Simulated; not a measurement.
# GaN (F-43m): modes against uniaxial strain along [001]

Aim: how do the optical modes of GaN (F-43m) shift and split under this strain?

Calculated with an electronic-structure code; DFT PBE, scalar-relativistic, plane waves, PAW; PAW set soft_1.

Report form: the programs' logs are mostly left out.

### 1. The starting structure

It takes space group F-43m (No. 216, cubic). Conventional cell: a = 4.507 Å, b = 4.507 Å, c = 4.507 Å, α = 90.00°, β = 90.00°, γ = 90.00°. N has 4 Ga at 1.95 Å nearest. Nearest to Ga lie 4 N at 1.95 Å. Farther neighbours and most contacts between anions are not listed.

### 2. Bringing the structure to rest

Harmonic phonons are second derivatives at a point where the forces vanish, and they are wanted at zero stress, so atoms and cell are relaxed first.

The input, input.yaml:

```yaml
crystal:
  lattice:
    - [0.0, 2.2535006075, 2.2535006075]
    - [2.2535006075, 0.0, 2.2535006075]
    - [2.2535006075, 2.2535006075, 0.0]
  atoms:
    - { symbol: "N", position: [0.25, 0.25, 0.25] }
    - { symbol: Ga, position: [0.0, 0.0, 0.0] }
kpoints:
  mp_grid: { grid: [10, 10, 10] }
hamiltonian:
  xc: pbe
  pseudopotentials: { kind: paw, paw: { folder: soft_1 } }
scf:
  occupations: { method: gaussian, width: 0.02 }
output:
  forces: true
  stress: true
  eigenvalues: true
  write_density: true
  write_potential: true
  elf: true
  volumetric_format: npy
relax:
  adjacent_minimum: "off"
  f_tol: 0.005
  max_steps: 80
  cell: { stress_tol: 0.05 }
```

The run is started by

```bash
> dft run input.yaml --threads 4 --pin off --max-ram 10240MiB --backend cpu --events-out ev --progress --plain --runs-dir out
```

The job ended after 3.8 s (4 threads of Intel Xeon Platinum 8375C at 2.90GHz (Ice Lake), shared host; peak memory 0.39 GiB; 13 s of CPU time).

The steps of the relaxation:

| step | energy less that of the first step (eV) | largest force component (eV/Å) | pressure (GPa) | volume (Å³) |
| --- | --- | --- | --- | --- |
| 1 | 0.0000 | 0.0000 | 5.06 | 22.89 |
| 2 | -0.0074 | 0.0000 | 2.03 | 23.26 |
| 3 | -0.0086 | 0.0000 | 0.09 | 23.51 |
| 4 | -0.0086 | 0.0000 | 0.00 | 23.52 |
| 5* | -0.0099 | 0.0000 | 0.08 | 23.52 |
| 6 | -0.0099 | 0.0000 | 0.00 | 23.53 |
| 7* | -0.0099 | 0.0000 | 0.00 | 23.53 |

Relaxation steps marked * repeat the geometry before them on a plane-wave basis chosen anew for their cell, so energy and pressure can jump there.

Forces are held to the 24 operations that the run works with; a distortion that breaks them can't arise in this run.

| conventional cell, symmetrised | before | after | change |
| --- | --- | --- | --- |
| a (Å) | 4.507 | 4.549 | +0.9 % |
| b (Å) | 4.507 | 4.549 | +0.9 % |
| c (Å) | 4.507 | 4.549 | +0.9 % |
| volume (Å³/atom) | 11.44 | 11.77 | +2.8 % |

Final coordinates:

```
N Ga
1.0
     0.00000    2.27441    2.27441
     2.27441    0.00000    2.27441
     2.27441    2.27441    0.00000
N Ga
1 1
Cartesian
  1.1372 1.1372 1.1372
  0.0000 0.0000 0.0000
```

Numbers from this step:

```
pressure          : 0.001647 GPa
gap on the k-mesh : 1.541 eV
volume per atom   : 11.77 Å³
```

Valence density in the ac plane of a cell with a along [110], b along [-110] and c along [001] of the cube at fractional y = 0.500, with atoms of N and Ga within 0.2 Å of it. It is the smooth field of the valence electrons, not physical close to the nuclei.

Ten steps, logarithmic in the rise over the least value, from '_' (0 e/Å³) to '@' (33 e/Å³), each cell a mean:
```
____________________________________
____________________________________
____________________________________
______........__________........____
____..==**++::________..==**++::____
__..::##@@%%==..____..::##@@%%==..__
::::::**%%##--::::::::::**%%##--::::
==--::::==--::--====--::::==--::--==
++==::......::--++++==::......::--++
++==::______..--==++==::______..--==
--::..________..----::..________..--
....____________......____________..
```
Columns run along a (6.4 Å), rows up along c (4.5 Å), edges of the conventional cell, whose origin can differ from the input's. Atoms in or near the plane, at fractional coordinates: N at (0.50, 0.25), N at (0.00, 0.25), Ga at (0.75, 0.50), Ga at (0.25, 0.50).

Electrostatic potential energy in the ac plane of a cell with a along [110], b along [-110] and c along [001] of the cube at fractional y = 0.500, with atoms of N and Ga within 0.2 Å of it. With pseudopotentials it is smooth inside the atoms' cores, unlike the true potential.

Values in eV, 7 rows by 16 columns, each cell a mean:
```
 12  12  13  13  13  13  12  12  12  12  13  13  13  13  12  12
 12  11  10   8   8  10  11  12  12  11  10   8   8  10  11  12
 11   8   2  15  19   6   5  11  11   8   2  15  19   6   5  11
 10   5   8  38  41  22   2   9  10   5   8  38  41  22   2   9
-24  -8   3   7   9   4   0 -19 -24  -8   3   7   9   4   0 -19
-32 -13  10  11  11  11   0 -27 -32 -13  10  11  11  11   0 -27
  7  11  13  14  14  13  12   8   7  11  13  14  14  13  12   8
```
Columns run along a (6.4 Å; values clipped at the 3rd and 97th percentile), rows up along c (4.5 Å), edges of the conventional cell, whose origin can differ from the input's. Atoms in or near the plane, at fractional coordinates: N at (0.50, 0.25), N at (0.00, 0.25), Ga at (0.75, 0.50), Ga at (0.25, 0.50).

ELF in the ac plane of a cell with a along [110], b along [-110] and c along [001] of the cube at fractional y = 0.500, with atoms of N and Ga within 0.2 Å of it. It is the smooth field of the valence electrons, not physical close to the nuclei.

Ten even steps from '_' (0.02) to '@' (0.79), each cell a mean:
```
::..__________..::::..__________..::
____________________________________
______........__________........____
____..::::::::..______..::::::::..__
....::..__..::........::..__..::....
==--::______..::--==--::______..::--
%%##--..____::++%%%%##--..____::++%%
%%@@**::....==@@@@%%@@**::....==@@@@
--%%@@==::::**@@++--%%@@==::::**@@++
++%%%%==..::**@@##++%%%%==..::**@@##
@@%%**::____==##@@@@%%**::____==##@@
##++::______..==**##++::______..==**
```
Columns run along a (6.4 Å), rows up along c (4.5 Å), edges of the conventional cell, whose origin can differ from the input's. Atoms in or near the plane, at fractional coordinates: N at (0.50, 0.25), N at (0.00, 0.25), Ga at (0.75, 0.50), Ga at (0.25, 0.50).

In this step the volume went from 11.44 to 11.77 Å³/atom.

### 3. Tight relaxation

A first tight relaxation and response on 12×12×12 k points, not shown, drew a warning on the mesh, so the tight relaxation is repeated on 16×16×16 points.

The input, input.yaml:

```yaml
crystal:
  lattice:
    - [0.0, 2.2744141174, 2.2744141174]
    - [2.2744141174, 0.0, 2.2744141174]
    - [2.2744141174, 2.2744141174, 0.0]
  atoms:
    - { symbol: "N", position: [0.25, 0.25, 0.25] }
    - { symbol: Ga, position: [0.0, 0.0, 0.0] }
kpoints:
  mp_grid: { grid: [16, 16, 16] }
hamiltonian:
  xc: pbe
  pseudopotentials: { kind: paw, paw: { folder: soft_1 } }
scf:
  occupations: { method: fixed }
output:
  forces: true
  stress: true
  eigenvalues: true
relax:
  adjacent_minimum: "off"
  f_tol: 0.001
  max_steps: 60
  cell: { stress_tol: 0.01 }
```

Run time: 2.3 s. Hardware: 4 threads; peak memory 0.44 GiB.

Little changed from the start: no atom moved by 0.005 Å and no cell edge by 0.1 %.

This step gave:

| Quantity | Value |
| --- | --- |
| pressure | 0.006136 GPa |

The forces vanish by symmetry and the pressure is 0.006 GPa, within the tolerances set. The cell now holds 11.77 Å³/atom.

### 4. Zone-centre response at rest

The modes at rest are the reference of the series, and the response to a field gives the dielectric tensor and the Born charges.

input.yaml, as its differences from that of step 3:

```diff
@@ -16,9 +16,6 @@
 output:
-  forces: true
-  stress: true
   eigenvalues: true
-relax:
-  adjacent_minimum: "off"
-  f_tol: 0.001
-  max_steps: 60
-  cell: { stress_tol: 0.01 }
+phonons:
+  method: dfpt
+  dielectric: true
+  rigid_motions: translations
```

Run time: 28 s. Hardware: 4 threads; peak memory 1.1 GiB.

Numbers from this step:

* sum-rule residual before enforcement: 2.73e-5 eV/Å²
* miss of the charge sum rule: 4.92e-5 e
* estimated error of the dielectric tensor: 0.01615
* estimated error of the Born charges: 0.01347 e
* point group: -43m
* highest optical mode at the zone centre (no LO-TO term): 516.0 cm⁻¹
* lowest optical zone-centre mode: 516.0 cm⁻¹
* mean high-frequency dielectric constant: 6.145
* largest Born charge (third of the trace): -2.685 e
* mean static dielectric constant: 11.00
* top of the zone-centre spectrum with the field: 690.4 cm⁻¹

Without the LO-TO term. Patterns of degenerate modes are one choice out of their space. The modes at Γ (shares of kinetic energy by element, %):

| mode | frequency (cm⁻¹) | symmetry | N % | Ga % |
| --- | --- | --- | --- | --- |
| 1 | 0.0 | acoustic | 17 | 83 |
| 2 | 0.0 | acoustic | 17 | 83 |
| 3 | 0.0 | acoustic | 17 | 83 |
| 4 | 516.0 | T2 | 83 | 17 |
| 5 | 516.0 | T2 | 83 | 17 |
| 6 | 516.0 | T2 | 83 | 17 |

Displacements in mode 4 (516.0 cm⁻¹), the largest set to 1:
```
N1   0.00 -0.91  1.00
Ga2  0.00  0.18 -0.20
```

Optical modes at the zone centre, without and with the macroscopic field of the longitudinal modes; each column is sorted by frequency, so a row need not hold one and the same mode. Modes with and without the field, by row:

| rank among optical modes | no field (cm⁻¹) | q along (1, 0, 0) (cm⁻¹) |
| --- | --- | --- |
| 1 | 516 | 516 |
| 2 | 516 | 516 |
| 3 | 516 | 690.4 |

Born charge (rows field, columns displacement) (e), principal values of the symmetric part by kind of site:

| atom | atoms with these values | low | middle | high | mean |
| --- | --- | --- | --- | --- | --- |
| N1 | 1 | -2.69 | -2.69 | -2.69 | -2.69 |
| Ga2 | 1 | 2.69 | 2.69 | 2.69 | 2.69 |

In full for N1:

```
-2.69  0.00  0.00
 0.00 -2.69  0.00
 0.00  0.00 -2.69
```

High-frequency dielectric tensor:

```
6.14 0.00 0.00
0.00 6.14 0.00
0.00 0.00 6.14
```

Static dielectric tensor (ions relaxed, fixed cell):

```
11.00  0.00  0.00
 0.00 11.00  0.00
 0.00  0.00 11.00
```

Transverse modes. Infrared lines, with heights relative to the strongest:

| position (cm⁻¹) | label | relative intensity |
| --- | --- | --- |
| 516 | T2 | 100 |

Before it was imposed, the acoustic sum rule was missed by 2.7e-5 eV/Å² and the charge sum rule by 4.9e-5 e. Small misses are needed for a sound result but don't prove that mesh and cutoff are converged. The lowest optical mode is real, 516 cm⁻¹.

### 5. A member of the series: uniaxial strain of +4 % along [001]

The cell takes a uniaxial strain of +4 % along [001]. The strained length and the angles are held, while the rest of the cell and the atoms relax.

input.yaml, the sections that differ from step 4:

```yaml
crystal:
  lattice:
    - [0.0, 2.2522501573, 2.3653906822]
    - [2.2522501573, 0.0, 2.3653906822]
    - [2.2522501573, 2.2522501573, 0.0]
  atoms:
    - { symbol: "N", position: [0.25, 0.25, 0.25] }
    - { symbol: Ga, position: [0.0, 0.0, 0.0] }
  conventional_axes: [[-1, 1, 1], [1, -1, 1], [1, 1, -1]]
output:
  forces: true
  stress: true
  eigenvalues: true
relax:
  adjacent_minimum: "off"
  f_tol: 0.001
  max_steps: 60
  cell: { stress_tol: 0.01, fix: [c, angles] }
# kpoints, hamiltonian, scf: as in step 4
# phonons: removed
```

The job ended after 16 s (4 threads; peak memory 0.52 GiB; 63 s of CPU time).

The steps of the relaxation:

| step | energy less that of the first step (eV) | largest force component (eV/Å) | pressure (GPa) | volume (Å³) |
| --- | --- | --- | --- | --- |
| 1 | 0.0000 | 0.0000 | -3.35 | 24.00 |
| 2 | -0.0006 | 0.0000 | -2.74 | 23.90 |
| 3 | -0.0008 | 0.0000 | -2.39 | 23.85 |
| 4* | -0.0005 | 0.0000 | -2.41 | 23.85 |
| 5 | -0.0005 | 0.0000 | -2.39 | 23.85 |
| 6* | -0.0005 | 0.0000 | -2.40 | 23.85 |

Relaxation steps marked * repeat the geometry before them on a plane-wave basis chosen anew for their cell, so energy and pressure can jump there.

The run keeps the 8 symmetry operations that it works with, so distortions that break them were not tested.

| conventional cell, symmetrised | before | after | change |
| --- | --- | --- | --- |
| a (Å) | 3.185 | 3.175 | -0.3 % |
| b (Å) | 3.185 | 3.175 | -0.3 % |
| c (Å) | 4.731 | 4.731 | +0.0 % |
| volume (Å³/atom) | 12.00 | 11.93 | -0.6 % |

The relaxed structure:

```xyz
2
Lattice="0.0000 2.2453 2.3654 2.2453 0.0000 2.3654 2.2453 2.2453 0.0000" Properties=species:S:1:pos:R:3 pbc="T T T"
N     1.1227    1.1227    1.1827
Ga    0.0000    0.0000    0.0000
```

This step gave:

| Quantity | Value |
| --- | --- |
| pressure | -2.395 GPa |
| gap on the k-mesh | 1.358 eV |
| volume per atom | 11.93 Å³ |

The forces vanish by symmetry.

The cell shrank by 0.6 % in volume.

### 6. Modes of this member: uniaxial strain of +4 % along [001]

The zone-centre modes follow for uniaxial strain of +4 % along [001], with the response to a field.

input.yaml, the sections that differ from step 5:

```yaml
crystal:
  lattice:
    - [0.0, 2.2453467681, 2.3653906822]
    - [2.2453467681, 0.0, 2.3653906822]
    - [2.2453467681, 2.2453467681, 0.0]
  atoms:
    - { symbol: "N", position: [0.25, 0.25, 0.25] }
    - { symbol: Ga, position: [0.0, 0.0, 0.0] }
output:
  eigenvalues: true
phonons:
  method: dfpt
  dielectric: true
  rigid_motions: translations
# kpoints, hamiltonian, scf: as in step 5
# relax: removed
```

The job ended after 1.7 min (4 threads; peak memory 2.8 GiB).

This step gave:

```
sum-rule residual before enforcement                    : 3.42e-5 eV/Å²
miss of the charge sum rule                             : 0.001192 e
estimated error of the dielectric tensor                : 0.01735
estimated error of the Born charges                     : 0.01460 e
point group                                             : -42m
highest optical mode at the zone centre (no LO-TO term) : 511.5 cm⁻¹
lowest optical zone-centre mode                         : 499.7 cm⁻¹
mean high-frequency dielectric constant                 : 6.288
largest Born charge (third of the trace)                : -2.699 e
mean static dielectric constant                         : 11.37
top of the zone-centre spectrum with the field          : 689.9 cm⁻¹
```

Without the LO-TO term. Patterns of degenerate modes are one choice out of their space. Modes at Γ, with each element's share of the kinetic energy:

| mode | frequency (cm⁻¹) | symmetry | N % | Ga % |
| --- | --- | --- | --- | --- |
| 1 | 0.0 | acoustic | 17 | 83 |
| 2 | 0.0 | acoustic | 17 | 83 |
| 3 | 0.0 | acoustic | 17 | 83 |
| 4 | 499.7 | E | 83 | 17 |
| 5 | 499.7 | E | 83 | 17 |
| 6 | 511.5 | B2 | 83 | 17 |

Transverse modes. Infrared lines, with heights relative to the strongest:

| position (cm⁻¹) | label | relative intensity |
| --- | --- | --- |
| 500 | E | 100 |
| 512 | B2 | 54 |

Without the LO-TO term the lowest optical mode is real, 500 cm⁻¹, and the highest lies at 511.5 cm⁻¹.

The log warns of the k mesh: “the force constants stand on the 16×16×16 k-mesh, whose period is 13.81 times the interband length at k = (0.0000, 0.0000, 0.0000), direct gap 1.358 eV, under 14: take them and everything formed from them as unconverged”. So the frequencies of this run count as unconverged too.

### 7. A member of the series: uniaxial strain of -4 % along [001]

The cell takes a uniaxial strain of -4 % along [001]. The strained length and the angles are held, while the rest of the cell and the atoms relax.

input.yaml, the sections that differ from step 6:

```yaml
crystal:
  lattice:
    - [0.0, 2.298672288, 2.1834375526]
    - [2.298672288, 0.0, 2.1834375526]
    - [2.298672288, 2.298672288, 0.0]
  atoms:
    - { symbol: "N", position: [0.25, 0.25, 0.25] }
    - { symbol: Ga, position: [0.0, 0.0, 0.0] }
  conventional_axes: [[-1, 1, 1], [1, -1, 1], [1, 1, -1]]
output:
  forces: true
  stress: true
  eigenvalues: true
relax:
  adjacent_minimum: "off"
  f_tol: 0.001
  max_steps: 60
  cell: { stress_tol: 0.01, fix: [c, angles] }
# kpoints, hamiltonian, scf: as in step 6
# phonons: removed
```

Wall time 19 s (4 threads); peak memory 0.51 GiB.

(Part 1 of 2 ends here.)

[Logs are printed without paths, hosts, clocks, repeated set-up lines and the standing remarks that a program may print on its own settings, such as how far it seeks lower states.]

[Hosts, paths, dates, database ids (printed as entryN), source tags and the programs' standing remarks are cut or masked in the printed files.]
